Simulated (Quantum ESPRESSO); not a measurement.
# GaP (F-43m): modes at Γ and the response to a field, part 2 of 2

Aim: the zone-centre modes of GaP (F-43m).

Quantum ESPRESSO 7.5; DFT LDA, scalar-relativistic, plane waves, PseudoDojo norm-conserving pseudopotentials.

So far, gap on the k-mesh (eV): step 2 (a probe with smearing) 1.50; step 3 (relaxing the cell and atoms) 1.44. The relaxed cell has a = 5.387 Å (conventional setting).

## (5) Zone-centre response

At q = 0 one unit cell holds all displacements; symmetry groups them into irreducible representations that are solved one by one. The response to a field gives ε∞ and the Born charges, which polar modes need.

ph.in

```
phonons
 &inputph
    prefix='x',
    outdir='./tmp',
    fildyn='g.dyn',
    tr2_ph=1.0d-18,
    epsil=.true.,
 /
0.000000000000 0.000000000000 0.000000000000
```

The run is started by

```
$ OMP_NUM_THREADS=1 mpirun -n 4 ph.x -nk 4 -in ph.in > ph.out
```

Log:

```text
[banners, grids, parts of the stress and lines that vanish by symmetry left out]
[banner, memory and clock lines left out]
Program PHONON v.7.5

     ./tmp/x.save/

     IMPORTANT: XC functional enforced from input :
     Exchange-correlation= PW
                           (   1   4   0   0   0   0   0)
     Any further DFT definition will be discarded
     Please, verify this is what you really want

     G-vector sticks info

     Reading collected, re-writing distributed wavefunctions in ./tmp/

     Number and degeneracy of irreps per q-point
       N         xq(1)         xq(2)         xq(3)   N irreps
       1   0.000000000   0.000000000   0.000000000       2
        3   3

     Calculation of q =    0.0000000   0.0000000   0.0000000

     phonons

     bravais-lattice index     =            2
     lattice parameter (alat)  =      10.1806  a.u.
     unit-cell volume          =     263.7881 (a.u.)^3
     number of atoms/cell      =            2
     number of atomic types    =            2
     kinetic-energy cut-off    =      88.0000  Ry
     charge density cut-off    =     352.0000  Ry
     convergence threshold     =      1.0E-18
     beta                      =       0.7000
     number of iterations used =            4
     Exchange-correlation= PW
                           (   1   4   0   0   0   0   0)

     celldm(1)=   10.18056  celldm(2)=    0.00000  celldm(3)=    0.00000
     celldm(4)=    0.00000  celldm(5)=    0.00000  celldm(6)=    0.00000

     crystal axes: (cart. coord. in units of alat)
               a(1) = ( -0.5000  0.0000  0.5000 )
               a(2) = (  0.0000  0.5000  0.5000 )
               a(3) = ( -0.5000  0.5000  0.0000 )

     reciprocal axes: (cart. coord. in units 2 pi/alat)
               b(1) = ( -1.0000 -1.0000  1.0000 )
               b(2) = (  1.0000  1.0000  1.0000 )
               b(3) = ( -1.0000  1.0000 -1.0000 )

     Atoms inside the unit cell:

     Cartesian axes

     site n.  atom      mass           positions (alat units)
        1  Ga     69.7230   tau(    1) = (    0.00000    0.00000    0.00000  )
        2  P      30.9738   tau(    2) = (   -0.25000    0.25000    0.25000  )

     Computing dynamical matrix for
                    q = (   0.0000000   0.0000000   0.0000000 )

     25 Sym.Ops. (with q -> -q+G )

     G cutoff =  924.1157  (  29603 G-vectors)     FFT grid: ( 45, 45, 45)
     number of k points=    29
                       cart. coord. in units 2pi/alat
        k(    1) = (   0.0000000   0.0000000   0.0000000), wk =   0.0039062
        k(    2) = (  -0.1250000   0.1250000  -0.1250000), wk =   0.0312500
        k(    3) = (  -0.2500000   0.2500000  -0.2500000), wk =   0.0312500
        [... further k-points left out ...]

     PseudoPot. # 1 for Ga read from file:
     ./pseudo/Ga.upf
     Pseudo is Norm-conserving + core correction, Zval = 13.0
     Using radial grid of 1858 points,  6 beta functions with:
                l(1) =   0
                l(2) =   0
                l(3) =   1
                l(4) =   1
                l(5) =   2
                l(6) =   2

     PseudoPot. # 2 for P  read from file:
     ./pseudo/P.upf
     Pseudo is Norm-conserving + core correction, Zval =  5.0
     Using radial grid of 1298 points,  6 beta functions with:
                l(1) =   0
                l(2) =   0
                l(3) =   1
                l(4) =   1
                l(5) =   2
                l(6) =   2

     Mode symmetry, T_d (-43m)  point group:

     Electric field:
     Dielectric constant
     Born effective charges as d Force / d E

     Atomic displacements:
     There are    2 irreducible representations

     Representation     1      3 modes -  To be done

     Representation     2      3 modes -  To be done

     Alpha used in Ewald sum =   2.8000

     Electric Fields Calculation

      iter #   1   av.it.:   8.6
      thresh= 1.000E-02 alpha_mix =  0.700 |ddv_scf|^2 =  8.080E-08

      iter #   2   av.it.:  16.6
      thresh= 2.843E-05 alpha_mix =  0.700 |ddv_scf|^2 =  5.938E-09

      iter #   3   av.it.:  16.4
      thresh= 7.706E-06 alpha_mix =  0.700 |ddv_scf|^2 =  5.089E-11

      iter #   4   av.it.:  17.4
      thresh= 7.134E-07 alpha_mix =  0.700 |ddv_scf|^2 =  4.524E-12

      iter #   5   av.it.:  17.1
      thresh= 2.127E-07 alpha_mix =  0.700 |ddv_scf|^2 =  1.497E-13

      iter #   6   av.it.:  15.8
      thresh= 3.869E-08 alpha_mix =  0.700 |ddv_scf|^2 =  2.797E-15

      iter #   7   av.it.:  16.7
      thresh= 5.289E-09 alpha_mix =  0.700 |ddv_scf|^2 =  7.612E-17

      iter #   8   av.it.:  17.4
      thresh= 8.725E-10 alpha_mix =  0.700 |ddv_scf|^2 =  9.066E-20

     End of electric fields calculation

          Dielectric constant in cartesian axis

          (      11.587027039      -0.000000000       0.000000000 )
          (      -0.000000000      11.587027039       0.000000000 )
          (      -0.000000000       0.000000000      11.587027039 )

          Effective charges (d Force / dE) in cartesian axis without acoustic sum rule applied (asr)

           atom    1  Ga    Mean Z*:        2.04118
      Ex  (        2.04118       -0.00000        0.00000 )
      Ey  (        0.00000        2.04118        0.00000 )
      Ez  (       -0.00000       -0.00000        2.04118 )
           atom    2  P     Mean Z*:       -2.16044
      Ex  (       -2.16044       -0.00000        0.00000 )
      Ey  (       -0.00000       -2.16044        0.00000 )
      Ez  (        0.00000        0.00000       -2.16044 )

          Effective charges Sum: Mean:       -0.11926
             -0.11926       -0.00000        0.00000
             -0.00000       -0.11926        0.00000
              0.00000        0.00000       -0.11926

          Effective charges (d Force / dE) in cartesian axis with asr applied:
           atom    1  Ga    Mean Z*:        2.10081
      E*x (        2.10081       -0.00000       -0.00000 )
      E*y (        0.00000        2.10081       -0.00000 )
      E*z (       -0.00000       -0.00000        2.10081 )
           atom    2  P     Mean Z*:       -2.10081
      E*x (       -2.10081        0.00000        0.00000 )
      E*y (       -0.00000       -2.10081        0.00000 )
      E*z (        0.00000        0.00000       -2.10081 )

     Representation #   1 modes #   1   2   3

     Self-consistent Calculation

      iter #   1   av.it.:   7.8
      thresh= 1.000E-02 alpha_mix =  0.700 |ddv_scf|^2 =  4.598E-08

      iter #   2   av.it.:  16.7
      thresh= 2.144E-05 alpha_mix =  0.700 |ddv_scf|^2 =  3.744E-09

      iter #   3   av.it.:  16.7
      thresh= 6.119E-06 alpha_mix =  0.700 |ddv_scf|^2 =  6.051E-11

      iter #   4   av.it.:  17.3
      thresh= 7.779E-07 alpha_mix =  0.700 |ddv_scf|^2 =  6.737E-12

      iter #   5   av.it.:  17.2
      thresh= 2.596E-07 alpha_mix =  0.700 |ddv_scf|^2 =  2.457E-14

      iter #   6   av.it.:  16.8
      thresh= 1.567E-08 alpha_mix =  0.700 |ddv_scf|^2 =  1.746E-16

[...]
End of self-consistent calculation

     Convergence has been achieved

     Representation #   2 modes #   4   5   6

     Self-consistent Calculation

[...]
iter #   3   av.it.:  17.6
      thresh= 8.680E-05 alpha_mix =  0.700 |ddv_scf|^2 =  6.709E-10

      iter #   4   av.it.:  17.6
      thresh= 2.590E-06 alpha_mix =  0.700 |ddv_scf|^2 =  1.539E-11

      iter #   5   av.it.:  17.2
      thresh= 3.923E-07 alpha_mix =  0.700 |ddv_scf|^2 =  1.993E-13

      iter #   6   av.it.:  17.1
      thresh= 4.465E-08 alpha_mix =  0.700 |ddv_scf|^2 =  5.090E-15

      iter #   7   av.it.:  16.6
      thresh= 7.134E-09 alpha_mix =  0.700 |ddv_scf|^2 =  1.674E-16

      iter #   8   av.it.:  17.3
      thresh= 1.294E-09 alpha_mix =  0.700 |ddv_scf|^2 =  2.774E-18

      iter #   9   av.it.:  16.9
      thresh= 1.666E-10 alpha_mix =  0.700 |ddv_scf|^2 =  5.280E-20

     End of self-consistent calculation

     Convergence has been achieved

     Number of q in the star =    1
     List of q in the star:
          1   0.000000000   0.000000000   0.000000000

          Dielectric constant in cartesian axis

          (      11.587027039      -0.000000000       0.000000000 )
          (      -0.000000000      11.587027039       0.000000000 )
          (      -0.000000000       0.000000000      11.587027039 )

          Effective charges (d Force / dE) in cartesian axis without acoustic sum rule applied (asr)

           atom    1  Ga    Mean Z*:        2.04118
      Ex  (        2.04118       -0.00000        0.00000 )
      Ey  (        0.00000        2.04118        0.00000 )
      Ez  (       -0.00000       -0.00000        2.04118 )
           atom    2  P     Mean Z*:       -2.16044
      Ex  (       -2.16044       -0.00000        0.00000 )
      Ey  (       -0.00000       -2.16044        0.00000 )
      Ez  (        0.00000        0.00000       -2.16044 )

          Effective charges Sum: Mean:       -0.11926
             -0.11926       -0.00000        0.00000
             -0.00000       -0.11926        0.00000
              0.00000        0.00000       -0.11926

          Effective charges (d Force / dE) in cartesian axis with asr applied:
           atom    1  Ga    Mean Z*:        2.10081
      E*x (        2.10081       -0.00000       -0.00000 )
      E*y (        0.00000        2.10081       -0.00000 )
      E*z (       -0.00000       -0.00000        2.10081 )
           atom    2  P     Mean Z*:       -2.10081
      E*x (       -2.10081        0.00000        0.00000 )
      E*y (       -0.00000       -2.10081        0.00000 )
      E*z (        0.00000        0.00000       -2.10081 )

     Diagonalizing the dynamical matrix

     q = (    0.000000000   0.000000000   0.000000000 )

 **************************************************************************
     freq (    1) =       0.094257 [THz] =       3.144084 [cm-1]
     freq (    2) =       0.094257 [THz] =       3.144084 [cm-1]
     freq (    3) =       0.094257 [THz] =       3.144084 [cm-1]
     freq (    4) =      10.950761 [THz] =     365.278079 [cm-1]
     freq (    5) =      10.950761 [THz] =     365.278079 [cm-1]
     freq (    6) =      10.950761 [THz] =     365.278079 [cm-1]
 **************************************************************************

     Mode symmetry, T_d (-43m)  point group:

     freq (   1-   3) =          3.1  [cm-1]   --> T_2  G_15 P_4   I+R
     freq (   4-   6) =        365.3  [cm-1]   --> T_2  G_15 P_4   I+R
```

The job ended after 2.8 min (4 MPI ranks of Arm Neoverse V2, shared host).

Read from the output:

```yaml
miss_of_the_charge_sum_rule: 0.1193 e
largest_acoustic_frequency_at_the_zone_centre_before_the_sum_rule: 3.14 cm⁻¹
highest_optical_zone_centre_mode_no_lo_to_term: 365.3 cm⁻¹
lowest_optical_zone_centre_mode: 365.3 cm⁻¹
mean_high_frequency_dielectric_constant: 11.59
largest_born_charge_in_size_third_of_the_trace: 2.160 e
```

Born charge (rows field, columns displacement), before the sum rule (e), principal values of the symmetric part by kind of site:

```tsv
atom	atoms with these values	low	middle	high	mean
Ga1	1	2.04	2.04	2.04	2.04
P2	1	-2.16	-2.16	-2.16	-2.16
```

In full for P2:

```
-2.16  0.00  0.00
 0.00 -2.16  0.00
 0.00  0.00 -2.16
```

High-frequency dielectric tensor:

```
11.59  0.00  0.00
 0.00 11.59  0.00
 0.00  0.00 11.59
```

The acoustic modes at Γ come out as far as 3.1 cm⁻¹ from zero, where they should vanish, a small numerical error; the Born charges miss their sum rule by 0.12 e, too much: mesh or cutoff is short for the field response.

## (6) Zone-centre analysis

A rigid shift of the crystal must cost nothing, but grids and finite bases break this; the acoustic sum rule is imposed before the matrix is diagonalised again. With Born charges the intensities follow, and the static dielectric tensor.

dynmat.in

```
 &input
    fildyn='g.dyn',
    asr='simple',
    fileig='dynmat.eig',
    lperm=.true.,
 /
```

The run is started by

```
$ dynmat.x -in dynmat.in > dynmat.out
```

Log:

```text
[banner, memory and clock lines left out]
Program DYNMAT v.7.5

     Reading Dynamical Matrix from file g.dyn
     ...Force constants read
     ...epsilon and Z* read
     A direction for q was not specified:TO-LO splitting will be absent

     Polarizability (A^3 units)
     multiply by 0.220799 for Clausius-Mossotti correction
        32.932348   -0.000000   -0.000000
        -0.000000   32.932348    0.000000
         0.000000    0.000000   32.932348

     IR activities are in (D/A)^2/amu units

# mode   [cm-1]    [THz]      IR
    1     -0.00   -0.0000    0.0000
    2      0.00    0.0000    0.0000
    3      0.00    0.0000    0.0000
    4    365.27   10.9506    4.7478
    5    365.27   10.9506    4.7478
    6    365.27   10.9506    4.7478

Electronic dielectric permittivity tensor (relative, adimensional)
        11.587027   -0.000000   -0.000000
        -0.000000   11.587027    0.000000
         0.000000    0.000000   11.587027

 ... with zone-center polar mode contributions
        13.528583   -0.000000   -0.000000
        -0.000000   13.528583    0.000000
        -0.000000    0.000000   13.528583
```

Run time: 0.46 s. Hardware: 1 thread.

This step gave:

```yaml
mean_static_dielectric_constant: 13.53
```

Unit eigenvectors of the mass-weighted matrix after the sum rule; no LO-TO term. The modes at Γ (shares of kinetic energy by element, %):

```tsv
mode	frequency (cm⁻¹)	symmetry	Ga %	P %
1	0.0	acoustic	69	31
2	0.0	acoustic	69	31
3	0.0	acoustic	69	31
4	365.3	T2	31	69
5	365.3	T2	31	69
6	365.3	T2	31	69
```

Displacements in mode 6 (365.3 cm⁻¹), the largest set to 1:
```
Ga1  0.00  0.00 -0.44
P2   0.00  0.00  1.00
```

Degenerate modes summed, no LO-TO term. Infrared lines, with heights relative to the strongest:

```tsv
position (cm⁻¹)	lines merged	label	IR intensity, relative
365	3	T2	100
```

Static dielectric tensor (ions relaxed, fixed cell):

```
13.53  0.00  0.00
 0.00 13.53  0.00
 0.00  0.00 13.53
```

The rule moves no optical mode by more than 0.1 cm⁻¹.

## (7) The LO-TO splitting (1 0 0)

A longitudinal polar mode sets up a macroscopic field that stiffens it; the term hangs on the direction from which q goes to zero.

dynmat.in

```
 &input
    fildyn='g.dyn',
    asr='simple',
    fileig='dynmat.eig',
    q(1)=1.0,
    q(2)=0.0,
    q(3)=0.0,
 /
```

The run is started by

```
$ dynmat.x -in dynmat.in > dynmat.out
```

Log:

```text
[banner, memory and clock lines left out]
Program DYNMAT v.7.5

     Reading Dynamical Matrix from file g.dyn
     ...Force constants read
     ...epsilon and Z* read

     Polarizability (A^3 units)
     multiply by 0.220799 for Clausius-Mossotti correction
        32.932348   -0.000000   -0.000000
        -0.000000   32.932348    0.000000
         0.000000    0.000000   32.932348

     IR activities are in (D/A)^2/amu units

# mode   [cm-1]    [THz]      IR
    1     -0.00   -0.0000    0.0000
    2      0.00    0.0000    0.0000
    3      0.00    0.0000    0.0000
    4    365.27   10.9506    4.7478
    5    365.27   10.9506    4.7478
    6    394.69   11.8325    4.7478
```

Run time: 0.45 s. Hardware: 1 thread.

This step gave:

```yaml
highest_mode_moved_by_the_lo_to_term: 394.7 cm⁻¹
```

Zone-centre frequencies as printed; negative means imaginary. Modes:

```tsv
mode	frequency (cm⁻¹)
1	0
2	0
3	0
4	365.3
5	365.3
6	394.7
```

The field moves one mode, from 365 to 395 cm⁻¹; the others stay.

## (8) Results

```yaml
space_group_after_relaxation: F-43m
volume_per_atom: 19.5 Å³
gap_on_the_k_mesh: 1.44 eV
highest_optical_zone_centre_mode_no_lo_to_term: 365.3 cm⁻¹
highest_mode_moved_by_the_lo_to_term_probably_not_converged_in_the_k_mesh: 394.7 cm⁻¹
mean_high_frequency_dielectric_constant_probably_not_converged_in_the_k_mesh: 11.6
largest_born_charge_in_size_third_of_the_trace_probably_not_converged_in_the_k_mesh: 2.16 e
mean_static_dielectric_constant_probably_not_converged_in_the_k_mesh: 13.5
imaginary_optical_modes_at_the_zone_centre_no_q_mesh_in_this_session: none
```

In words: At the LDA level the optical modes of GaP (F-43m) at the zone centre (no LO-TO term) lie at 365 cm⁻¹. Along the directions run, the highest mode that the macroscopic field moves lies at 395 cm⁻¹. Lattice motion raises the mean dielectric constant from 11.59 to 13.53. The Born charges miss their sum rule by 0.12 e, a sign that the k mesh or the cutoff is short for the field response. ε∞, the Born charges and what follows from them are probably not converged in the k mesh. The Lyddane-Sachs-Teller relation holds: (ωLO/ωTO)² is 1.17 and ε₀/ε∞ is 1.17. These are harmonic frequencies at zero temperature: anharmonic shifts and linewidths and thermal expansion are left out.

Calculation against experiment:

| quantity | measured | LDA PseudoDojo norm-conserving, Quantum ESPRESSO |
| --- | --- | --- |
| Raman mode, TO at Gamma (cm⁻¹) | 367.3 | 365 (-0.5 %) |
| infrared mode, TO at Gamma (cm⁻¹) | 366.3 | 365 (-0.3 %) |

Measured values from arxiv:2105.06662 (2021).

**Verdict.** The Raman mode is off by -0.5 %: good agreement. The infrared mode is off by -0.3 %: good agreement. The grades are ours: good and fair within 3 and 7 % for the Raman mode and 3 and 7 % for the infrared mode. Zero-point motion and thermal expansion (measured at up to 300 K) are not in the computed Raman mode and infrared mode. Limits of convergence are named above.

[Host names and launcher messages were left out of these logs when they were recorded.]

[Logs are printed without paths, hosts, clocks, repeated set-up lines and the standing remarks that a program may print on its own settings, such as how far it seeks lower states.]

[Hosts, paths, dates, database ids (printed as entryN), source tags and the programs' standing remarks are cut or masked in the printed files.]
